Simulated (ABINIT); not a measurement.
# A GW chain in ABINIT: GaS (P6_3/mmc), part 2 of 3

Wanted: ground state, empty states, screening and self-energy for GaS (P6_3/mmc).

ABINIT 10.8.3; PBE and many-body steps on it, plane waves. Known limits of the many-body steps: not at the basis limit; no spin-orbit coupling; coarse k mesh.

So far. Step 2 (Ground state): The gap is indirect, with the least direct gap 0.06 eV higher.

**3. Bands along the symmetry lines**

Level of this step: DFT, PBE, plane waves, norm-conserving pseudopotentials (ABINIT).

Levels along a band path, at the cheap level, show where the edges lie and whether the meshes to come will hold them.

File run.abi:

```
acell 3*1.0 Angstrom
rprim 
  3.585000000019 -0.000000000004 0.000000000000
  -1.792500000006 3.104701072586 0.000000000000
  0.000000000000 0.000000000000 15.500000000000
ntypat 2
znucl 31 16
natom 8
typat 1 1 1 1 2 2 2 2
xred 
  0.333333333333 0.666666666667 0.170000000000
  0.666666666667 0.333333333333 0.670000000000
  0.333333333333 0.666666666667 0.330000000000
  0.666666666667 0.333333333333 0.830000000000
  0.333333333333 0.666666666667 0.600000000000
  0.666666666667 0.333333333333 0.100000000000
  0.333333333333 0.666666666667 0.900000000000
  0.666666666667 0.333333333333 0.400000000000
pp_dirpath "pseudos"
pseudos "Ga.upf, S.upf"
ecut 45
iscf -2
irdden 1
kptopt 0
nkpt 30
kpt 
  0.00000000 0.00000000 0.00000000
  0.16666667 0.00000000 0.00000000
  0.33333333 0.00000000 0.00000000
  0.50000000 0.00000000 0.00000000
  0.44444444 0.11111111 0.00000000
  0.38888889 0.22222222 0.00000000
  0.33333333 0.33333333 0.00000000
  0.22222222 0.22222222 0.00000000
  0.11111111 0.11111111 0.00000000
  0.00000000 0.00000000 0.00000000
  0.00000000 0.00000000 0.16666667
  0.00000000 0.00000000 0.33333333
  0.00000000 0.00000000 0.50000000
  0.16666667 0.00000000 0.50000000
  0.33333333 0.00000000 0.50000000
  0.50000000 0.00000000 0.50000000
  0.44444444 0.11111111 0.50000000
  0.38888889 0.22222222 0.50000000
  0.33333333 0.33333333 0.50000000
  0.22222222 0.22222222 0.50000000
  0.11111111 0.11111111 0.50000000
  0.00000000 0.00000000 0.50000000
  0.50000000 0.00000000 0.50000000
  0.50000000 0.00000000 0.33333333
  0.50000000 0.00000000 0.16666667
  0.50000000 0.00000000 0.00000000
  0.33333333 0.33333333 0.50000000
  0.33333333 0.33333333 0.33333333
  0.33333333 0.33333333 0.16666667
  0.33333333 0.33333333 0.00000000
istwfk *1
nband 61
nbdbuf 2
tolwfr 1e-08
nstep 40
prtwf 0
prtvol 0
indata_prefix "in"
outdata_prefix "out"
tmpdata_prefix "tmp"
```

On the command line:

```bash
OMP_NUM_THREADS=1 mpirun -n 4 abinit run.abi > log
```

Numbers of over 12 decimals in the logs are rounded to 6 here.

Output:

```text
.Version 10.8.3 of ABINIT. v10.8.2 released Aug 2026.

 Symmetries : space group P6_3/m m c (#194); Bravais hP (primitive hexag.)
[... echo of the input left out ...]
== DATASET  1 ==================================================================
-   mpi_nproc: 4, omp_nthreads: 1 (-1 if OMP is not activated)

--- !DatasetInfo
iteration_state: {dtset: 1, }
dimensions: {natom: 8, nkpt: 30, mband: 61, nsppol: 1, nspinor: 1, nspden: 1, mpw: 16842, }
cutoff_energies: {ecut:  45.0, pawecutdg:  -1.0, }
electrons: {nelect:   1.08000000E+02, charge:   0.00000000E+00, occopt:   1.00000000E+00, tsmear:   1.00000000E-02, }

 Real(R)+Recip(G) space primitive vectors, cartesian coordinates (Bohr,Bohr^-1):
 R(1)=  6.7746682  0.0000000  0.0000000  G(1)=  0.1476087  0.0852219  0.0000000
 R(2)= -3.3873341  5.8670347  0.0000000  G(2)=  0.0000000  0.1704439  0.0000000
 R(3)=  0.0000000  0.0000000 29.2907550  G(3)=  0.0000000  0.0000000  0.0341405
 Unit cell volume ucvol=  1.1642259E+03 bohr^3
 Angles (23,13,12)=  9.00000000E+01  9.00000000E+01  1.20000000E+02 degrees

 getcut: wavevector=  0.0000  0.0000  0.0000  ngfft=  45  45 180
         ecut(hartree)=     45.000   => boxcut(ratio)=   2.03503

--- Pseudopotential description ------------------------------------------------
- Ga Generated using ONCVPSP code by D. R. Hamann
- 31.00000  21.00000  171031                  znucl, zion, pspdat
12 -101130 2 -1 1902                          pspcod,pspxc,lmax,lloc,mmax
     nproj     2     2     2
  pspatm : epsatm=   21.85474337
         --- l  ekb(1:nproj) -->
             0    4.962806   -1.220223
             1   -5.679278   -1.350476
             2  -10.596651   -3.839775
 pspatm: atomic psp has been read  and splines computed

- S Generated using ONCVPSP code by D. R. Hamann
- 16.00000   6.00000  220131                  znucl, zion, pspdat
12 -101130 2 -1 1148                          pspcod,pspxc,lmax,lloc,mmax
     nproj     2     2     2
  pspatm : epsatm=    9.04179067
         --- l  ekb(1:nproj) -->
[...]
pspatm: atomic psp has been read  and splines computed

--------------------------------------------------------------------------------

================================================================================
 prteigrs : about to open file out_EIG
 Non-SCF case, kpt    1 (  0.00000  0.00000  0.00000), residuals and eigenvalues=
  2.59E-09  2.36E-09  7.29E-09  2.86E-09  3.11E-09  8.54E-09  2.56E-09  3.77E-09
  2.69E-09  4.06E-09  5.69E-09  3.84E-09  3.64E-09  3.52E-09  5.35E-09  5.10E-09
  8.20E-09  4.45E-09  4.34E-09  5.88E-09  6.67E-09  6.62E-09  7.27E-09  9.30E-09
[...]
6.57E-09  3.61E-09  8.70E-09  5.26E-05  6.41E-09
 -5.1196E+00 -5.1196E+00 -5.1196E+00 -5.1196E+00 -3.3070E+00 -3.3070E+00
 -3.3069E+00 -3.3069E+00 -3.3069E+00 -3.3069E+00 -3.3069E+00 -3.3069E+00
[...]
2.3170E-01  2.5101E-01  2.8270E-01  2.8270E-01  3.2283E-01  3.2283E-01
  3.2904E-01

--- !ResultsGS
iteration_state: {dtset: 1, }
comment   : Summary of ground state results
lattice_vectors:
- [  6.7746682,  -0.0000000,   0.0000000, ]
- [ -3.3873341,   5.8670347,   0.0000000, ]
- [  0.0000000,   0.0000000,  29.2907550, ]
lattice_lengths: [   6.77467,    6.77467,   29.29075, ]
lattice_angles: [ 90.000,  90.000, 120.000, ] # degrees, (23, 13, 12)
lattice_volume:   1.1642259E+03
convergence: {deltae:  0.000E+00, res2:  0.000E+00, residm:  9.948E-09, diffor:  0.000E+00, }
etotal    :  -1.03744528E+03
entropy   :   0.00000000E+00
fermie    :   1.66427223E-01
cartesian_stress_tensor: null
pressure_GPa: null
xred      :
- [  3.3333E-01,   6.6667E-01,   1.7000E-01, Ga]
- [  6.6667E-01,   3.3333E-01,   6.7000E-01, Ga]
- [  3.3333E-01,   6.6667E-01,   3.3000E-01, Ga]
- [  6.6667E-01,   3.3333E-01,   8.3000E-01, Ga]
- [  3.3333E-01,   6.6667E-01,   6.0000E-01,  S]
- [  6.6667E-01,   3.3333E-01,   1.0000E-01,  S]
- [  3.3333E-01,   6.6667E-01,   9.0000E-01,  S]
- [  6.6667E-01,   3.3333E-01,   4.0000E-01,  S]
cartesian_forces: null
force_length_stats: {min: null, max: null, mean: null, }

 Integrated electronic density in atomic spheres:
 ------------------------------------------------
 Atom  Sphere_radius  Integrated_density
[...]
================================================================================

 ----iterations are completed or convergence reached----

 Mean square residual over all n,k,spin=   53.913E-10; max=  99.476E-10
 reduced coordinates (array xred) for    8 atoms
[...]
0.333333333333      0.666666666667      0.900000000000
       0.666666666667      0.333333333333      0.400000000000

 cartesian coordinates (angstrom) at end:
    1      2.33e-12     2.069801     2.635000
    2      1.792500     1.034900    10.385000
    3      2.33e-12     2.069801     5.115000
[...]
7      2.33e-12     2.069801    13.950000
    8      1.792500     1.034900     6.200000
 length scales=  1.889726125908  1.889726125908  1.889726125908 bohr
              =  1.000000000000  1.000000000000  1.000000000000 angstroms
 prteigrs : about to open file out_EIG
 Eigenvalues (hartree) for nkpt=  30  k points:
 kpt#   1, nband= 61, wtk=  1.00000, kpt=  0.0000  0.0000  0.0000 (reduced coord)
[...]
kpt#   2, nband= 61, wtk=  1.00000, kpt=  0.1667  0.0000  0.0000 (reduced coord)
[...]
kpt#   3, nband= 61, wtk=  1.00000, kpt=  0.3333  0.0000  0.0000 (reduced coord)
[...]
kpt#  29, nband= 61, wtk=  1.00000, kpt=  0.3333  0.3333  0.1667 (reduced coord)
[...]
0.28163    0.28163    0.32427    0.32427    0.33204
 kpt#  30, nband= 61, wtk=  1.00000, kpt=  0.3333  0.3333  0.0000 (reduced coord)
[...]
-0.10153   -0.10153   -0.07145   -0.07145   -0.01690   -0.00981   -0.00402    0.00471
   0.05501    0.05501    0.07947    0.07947    0.09457    0.09457    0.23170    0.25101
   0.28270    0.28270    0.32283    0.32283    0.32904

== END DATASET(S) ==============================================================
================================================================================

 -outvars: echo values of variables after computation  --------
            nband          61
             nkpt          30
          spgroup         194
 [... the other variables as echoed above ...]

 Calculation completed.
```

Wall time 4.3 min (4 MPI ranks of AMD EPYC 9R14 (Zen 4), shared host); peak memory 0.94 GiB; 17 min of CPU time.

This step gave:

```
gap                        : 1.581 eV
k of the valence top       : 0, 0, 0
k of the conduction bottom : 0.5, 0, 0
least direct gap           : 1.643 eV
```

The gap is 1.581 eV, as in the run before at this level.

The electronic bands at the labelled points (eV, zero at the top of the highest filled band):

```
    point  band 51  band 52  band 53  band 54  band 55  band 56  band 57  band 58
        Γ    -1.45    -1.43    -1.43     0.00     1.64     2.34     2.84     3.05
        M    -2.58    -2.37    -2.19    -1.64     1.58     1.68     2.07     2.36
        K    -2.37    -2.37    -1.96    -1.96     1.78     2.30     3.16     3.16
        Γ    -1.45    -1.43    -1.43     0.00     1.64     2.34     2.84     3.05
        A    -1.46    -1.46    -0.73    -0.73     2.08     2.08     2.93     2.93
        L    -2.58    -2.58    -1.91    -1.91     1.79     1.79     2.04     2.04
        H    -2.55    -2.55    -1.84    -1.84     2.00     2.00     3.06     3.06
        A    -1.46    -1.46    -0.73    -0.73     2.08     2.08     2.93     2.93
jump to L    -2.58    -2.58    -1.91    -1.91     1.79     1.79     2.04     2.04
        M    -2.58    -2.37    -2.19    -1.64     1.58     1.68     2.07     2.36
jump to H    -2.55    -2.55    -1.84    -1.84     2.00     2.00     3.06     3.06
        K    -2.37    -2.37    -1.96    -1.96     1.78     2.30     3.16     3.16
```

**4. Empty states on the mesh, 3×3×1 mesh, 167 bands**

The sums over transitions need many empty states on a uniform mesh; this step solves for them.

File run.abi:

```
acell 3*1.0 Angstrom
rprim 
  3.585000000019 -0.000000000004 0.000000000000
  -1.792500000006 3.104701072586 0.000000000000
  0.000000000000 0.000000000000 15.500000000000
ntypat 2
znucl 31 16
natom 8
typat 1 1 1 1 2 2 2 2
xred 
  0.333333333333 0.666666666667 0.170000000000
  0.666666666667 0.333333333333 0.670000000000
  0.333333333333 0.666666666667 0.330000000000
  0.666666666667 0.333333333333 0.830000000000
  0.333333333333 0.666666666667 0.600000000000
  0.666666666667 0.333333333333 0.100000000000
  0.333333333333 0.666666666667 0.900000000000
  0.666666666667 0.333333333333 0.400000000000
pp_dirpath "pseudos"
pseudos "Ga.upf, S.upf"
ecut 45
ngkpt 3 3 1
nshiftk 1
shiftk 0 0 0
kptopt 1
chksymbreak 0
iscf -2
irdden 1
istwfk *1
nband 167
nbdbuf 14
tolwfr 1e-09
nstep 60
prtvol 0
indata_prefix "in"
outdata_prefix "out"
tmpdata_prefix "tmp"
```

On the command line:

```bash
OMP_NUM_THREADS=1 mpirun -n 3 abinit run.abi > log
```

Output:

```text
.Version 10.8.3 of ABINIT. v10.8.2 released Aug 2026.

 Symmetries : space group P6_3/m m c (#194); Bravais hP (primitive hexag.)
[... echo of the input left out ...]
== DATASET  1 ==================================================================
-   mpi_nproc: 3, omp_nthreads: 1 (-1 if OMP is not activated)

--- !DatasetInfo
iteration_state: {dtset: 1, }
dimensions: {natom: 8, nkpt: 3, mband: 167, nsppol: 1, nspinor: 1, nspden: 1, mpw: 16842, }
cutoff_energies: {ecut:  45.0, pawecutdg:  -1.0, }
electrons: {nelect:   1.08000000E+02, charge:   0.00000000E+00, occopt:   1.00000000E+00, tsmear:   1.00000000E-02, }

 Real(R)+Recip(G) space primitive vectors, cartesian coordinates (Bohr,Bohr^-1):
 R(1)=  6.7746682  0.0000000  0.0000000  G(1)=  0.1476087  0.0852219  0.0000000
 R(2)= -3.3873341  5.8670347  0.0000000  G(2)=  0.0000000  0.1704439  0.0000000
 R(3)=  0.0000000  0.0000000 29.2907550  G(3)=  0.0000000  0.0000000  0.0341405
 Unit cell volume ucvol=  1.1642259E+03 bohr^3
 Angles (23,13,12)=  9.00000000E+01  9.00000000E+01  1.20000000E+02 degrees

 getcut: wavevector=  0.0000  0.0000  0.0000  ngfft=  45  45 180
         ecut(hartree)=     45.000   => boxcut(ratio)=   2.03503

--- Pseudopotential description ------------------------------------------------
- Ga Generated using ONCVPSP code by D. R. Hamann
- 31.00000  21.00000  171031                  znucl, zion, pspdat
12 -101130 2 -1 1902                          pspcod,pspxc,lmax,lloc,mmax
     nproj     2     2     2
  pspatm : epsatm=   21.85474337
         --- l  ekb(1:nproj) -->
             0    4.962806   -1.220223
             1   -5.679278   -1.350476
             2  -10.596651   -3.839775
 pspatm: atomic psp has been read  and splines computed

- S Generated using ONCVPSP code by D. R. Hamann
- 16.00000   6.00000  220131                  znucl, zion, pspdat
12 -101130 2 -1 1148                          pspcod,pspxc,lmax,lloc,mmax
     nproj     2     2     2
  pspatm : epsatm=    9.04179067
         --- l  ekb(1:nproj) -->
[...]
pspatm: atomic psp has been read  and splines computed

--------------------------------------------------------------------------------

================================================================================
 prteigrs : about to open file out_EIG
 Non-SCF case, kpt    1 (  0.00000  0.00000  0.00000), residuals and eigenvalues=
  2.99E-10  3.36E-10  3.78E-10  3.18E-10  1.22E-10  1.49E-10  1.47E-10  1.34E-10
  9.33E-10  1.42E-10  1.16E-10  9.87E-10  1.68E-10  1.61E-10  1.56E-10  1.74E-10
  2.64E-10  3.55E-10  3.64E-10  3.33E-10  3.89E-10  3.69E-10  2.64E-10  4.28E-10
[...]
3.14E-07  4.49E-07  1.37E-06  1.93E-05  7.96E-05  7.45E-04  6.83E-04
 -5.1196E+00 -5.1196E+00 -5.1196E+00 -5.1196E+00 -3.3070E+00 -3.3070E+00
 -3.3069E+00 -3.3069E+00 -3.3069E+00 -3.3069E+00 -3.3069E+00 -3.3069E+00
 -3.3053E+00 -3.3053E+00 -3.3049E+00 -3.3047E+00 -3.8441E-01 -3.8438E-01
[...]
1.4065E+00  1.4170E+00  1.4461E+00  1.4496E+00  1.4496E+00  1.4500E+00
  1.4676E+00  1.4732E+00  1.4774E+00  1.4999E+00  1.4999E+00  1.5249E+00
  1.5249E+00  1.5484E+00  1.5950E+00  1.5969E+00  1.6328E+00
 prteigrs : prtvol=0 or 1, do not print more k-points.

--- !ResultsGS
iteration_state: {dtset: 1, }
comment   : Summary of ground state results
lattice_vectors:
- [  6.7746682,  -0.0000000,   0.0000000, ]
- [ -3.3873341,   5.8670347,   0.0000000, ]
- [  0.0000000,   0.0000000,  29.2907550, ]
lattice_lengths: [   6.77467,    6.77467,   29.29075, ]
lattice_angles: [ 90.000,  90.000, 120.000, ] # degrees, (23, 13, 12)
lattice_volume:   1.1642259E+03
convergence: {deltae:  0.000E+00, res2:  0.000E+00, residm:  9.923E-10, diffor:  0.000E+00, }
etotal    :  -1.03744528E+03
entropy   :   0.00000000E+00
fermie    :   1.66427223E-01
cartesian_stress_tensor: null
pressure_GPa: null
xred      :
- [  3.3333E-01,   6.6667E-01,   1.7000E-01, Ga]
- [  6.6667E-01,   3.3333E-01,   6.7000E-01, Ga]
- [  3.3333E-01,   6.6667E-01,   3.3000E-01, Ga]
- [  6.6667E-01,   3.3333E-01,   8.3000E-01, Ga]
- [  3.3333E-01,   6.6667E-01,   6.0000E-01,  S]
- [  6.6667E-01,   3.3333E-01,   1.0000E-01,  S]
- [  3.3333E-01,   6.6667E-01,   9.0000E-01,  S]
- [  6.6667E-01,   3.3333E-01,   4.0000E-01,  S]
cartesian_forces: null
force_length_stats: {min: null, max: null, mean: null, }

 Integrated electronic density in atomic spheres:
 ------------------------------------------------
 Atom  Sphere_radius  Integrated_density
[...]
================================================================================

 ----iterations are completed or convergence reached----

 Mean square residual over all n,k,spin=   46.249E-11; max=  99.231E-11
 reduced coordinates (array xred) for    8 atoms
[...]
0.333333333333      0.666666666667      0.900000000000
       0.666666666667      0.333333333333      0.400000000000

 cartesian coordinates (angstrom) at end:
    1      2.33e-12     2.069801     2.635000
    2      1.792500     1.034900    10.385000
    3      2.33e-12     2.069801     5.115000
[...]
7      2.33e-12     2.069801    13.950000
    8      1.792500     1.034900     6.200000
 length scales=  1.889726125908  1.889726125908  1.889726125908 bohr
              =  1.000000000000  1.000000000000  1.000000000000 angstroms
 prteigrs : about to open file out_EIG
 Eigenvalues (hartree) for nkpt=   3  k points:
 kpt#   1, nband=167, wtk=  0.11111, kpt=  0.0000  0.0000  0.0000 (reduced coord)
[...]
1.36757    1.36757    1.37989    1.37989    1.40370    1.40370    1.40652    1.41705
   1.44605    1.44964    1.44964    1.44996    1.46756    1.47324    1.47740    1.49985
   1.49985    1.52490    1.52490    1.54844    1.59503    1.59685    1.63284
 prteigrs : prtvol=0 or 1, do not print more k-points.

== END DATASET(S) ==============================================================
================================================================================

 -outvars: echo values of variables after computation  --------
            nband         167
             nkpt           3
          spgroup         194
 [... the other variables as echoed above ...]

 Calculation completed.
```

The job ended after 2.3 min (3 MPI ranks; peak memory 0.5 GiB; 7 min of CPU time).

Numbers from this step:

```
gap                                                           : 1.643 eV
k of the valence top                                          : 0, 0, 0
k of the conduction bottom                                    : 0, 0, 0
least direct gap                                              : 1.643 eV
k points computed                                             : 3
lowest point of the top converged band, above the valence top : 32.09 eV
```

On this mesh the gap is 1.643 eV. The earlier step found 1.581 eV, so this mesh misses an edge.

**5. Screening, 3×3×1 mesh, 153 bands, screening to 87.1 eV**

The RPA dielectric matrix is built and inverted for each q.

This step: RPA screening on PBE, plane waves, norm-conserving pseudopotentials.

Edit run.abi of step 4 so:

```diff
@@ -26,10 +26,11 @@
 chksymbreak 0
-iscf -2
-irdden 1
 istwfk *1
-nband 167
-nbdbuf 14
-tolwfr 1e-09
-nstep 60
-prtvol 0
+occopt 1
+irdwfk 1
+optdriver 3
+nband 153
+ecuteps 3.2
+inclvkb 2
+awtr 1
+symchi 1
 indata_prefix "in"
```

On the command line:

```bash
OMP_NUM_THREADS=1 mpirun -n 4 abinit run.abi > log
```

Output:

```text
.Version 10.8.3 of ABINIT. v10.8.2 released Aug 2026.

 Symmetries : space group P6_3/m m c (#194); Bravais hP (primitive hexag.)
[... echo of the input left out ...]
== DATASET  1 ==================================================================
-   mpi_nproc: 4, omp_nthreads: 1 (-1 if OMP is not activated)

--- !DatasetInfo
iteration_state: {dtset: 1, }
dimensions: {natom: 8, nkpt: 3, mband: 153, nsppol: 1, nspinor: 1, nspden: 1, mpw: 16842, }
cutoff_energies: {ecut:  45.0, pawecutdg:  -1.0, }
electrons: {nelect:   1.08000000E+02, charge:   0.00000000E+00, occopt:   1.00000000E+00, tsmear:   1.00000000E-02, }

 SCREENING: Calculation of the susceptibility and dielectric matrices

 Based on a program developped by R.W. Godby, V. Olevano, G. Onida, and L. Reining.
 Incorporated in ABINIT by V. Olevano, G.-M. Rignanese, and M. Torrent.
.Using double precision arithmetic ; gwpc =  8

[... cell and pseudopotentials left out ...]
--------------------------------------------------------------------------------

 ==== K-mesh for the wavefunctions ====
 Number of points in the irreducible wedge :     3
[... list of points left out ...]
 Together with 24 symmetry operations and time-reversal symmetry
 yields     9 points in the full Brillouin Zone.

 ==== Q-mesh for the screening function ====
 Number of points in the irreducible wedge :     3
[... list of points left out ...]
 Together with 24 symmetry operations and time-reversal symmetry
 yields     9 points in the full Brillouin Zone.

 setmesh: FFT mesh size selected  =    24x   24x  120
          total number of points  =        69120

 vcoul_init : cutoff-mode = AUXILIARY_FUNCTION
 q-points for optical limit:   1
     1)      0.000010    0.000020    0.000030

- screening: taking advantage of time-reversal symmetry
- Maximum band index for partially occupied states nbvw = 54
- Remaining bands to be divided among processors   nbcw = 99
- Number of bands treated by each node ~24

 Number of electrons calculated from density =  108.0000; Expected =  108.0000
 average of density, n =  0.092766
 r_s =    1.3704
 omega_plasma =   29.3798 [eV]

 calculating chi0 at frequencies [eV] :
  1    0.000000E+00    0.000000E+00
  2    0.000000E+00    2.937980E+01

--------------------------------------------------------------------------------
  q-point number  1        q = ( 0.000000, 0.000000, 0.000000) [r.l.u.]
--------------------------------------------------------------------------------
[... chi0 elements left out ...]
 For q-point:  0.000010 0.000020 0.000030
  dielectric constant =   9.6320
  dielectric constant without local fields =  11.0334

  Average fulfillment of the sum rule on Im[epsilon] for q-point    1 :     32.17  [%]
[... wings left out ...]
  q-point number  2        q = ( 0.333333, 0.000000, 0.000000) [r.l.u.]
--------------------------------------------------------------------------------
[... chi0 elements left out ...]
  Average fulfillment of the sum rule on Im[epsilon] for q-point    2 :     29.97  [%]

 [... 1 further q-points ...]
```

It took 90 s on 4 MPI ranks; peak memory 2.3 GiB; 6 min of CPU time.

Numbers from this step:

| Quantity | Value |
| --- | --- |
| ε∞ with local fields, on this mesh, along the program's q direction | 9.632 |
| the same without local fields | 11.03 |
| plasma frequency | 29.38 eV |
| plane waves in the screening matrix | 329 |

Local fields lower ε∞ by 13 %. On a Γ-centred mesh this coarse the value itself is usually too large, while a short band sum pulls it down.

[end of part 2 of 3]

[Paths, hosts, dates, memory and timing lines, banners, echoed tables and standing remarks are left out of the program output.]

[Logs are printed without paths, hosts, clocks, repeated set-up lines and the standing remarks that a program may print on its own settings, such as how far it seeks lower states.]

[Runs of the session that timed out or met a known fault of the program may be left out.]

[Hosts, paths, dates, database ids (printed as entryN), source tags and the programs' standing remarks are cut or masked in the printed files.]

[G0W0 gaps are taken among the corrected bands and points alone; a level outside them can change the order at an edge.]

[Where the unnamed code stands beside ABINIT at settings called matched, ABINIT's density can come from a denser mesh and the files from another edition; pairs whose starting gaps differed by over 0.03 eV were left out, so agreement reads better than it is.]
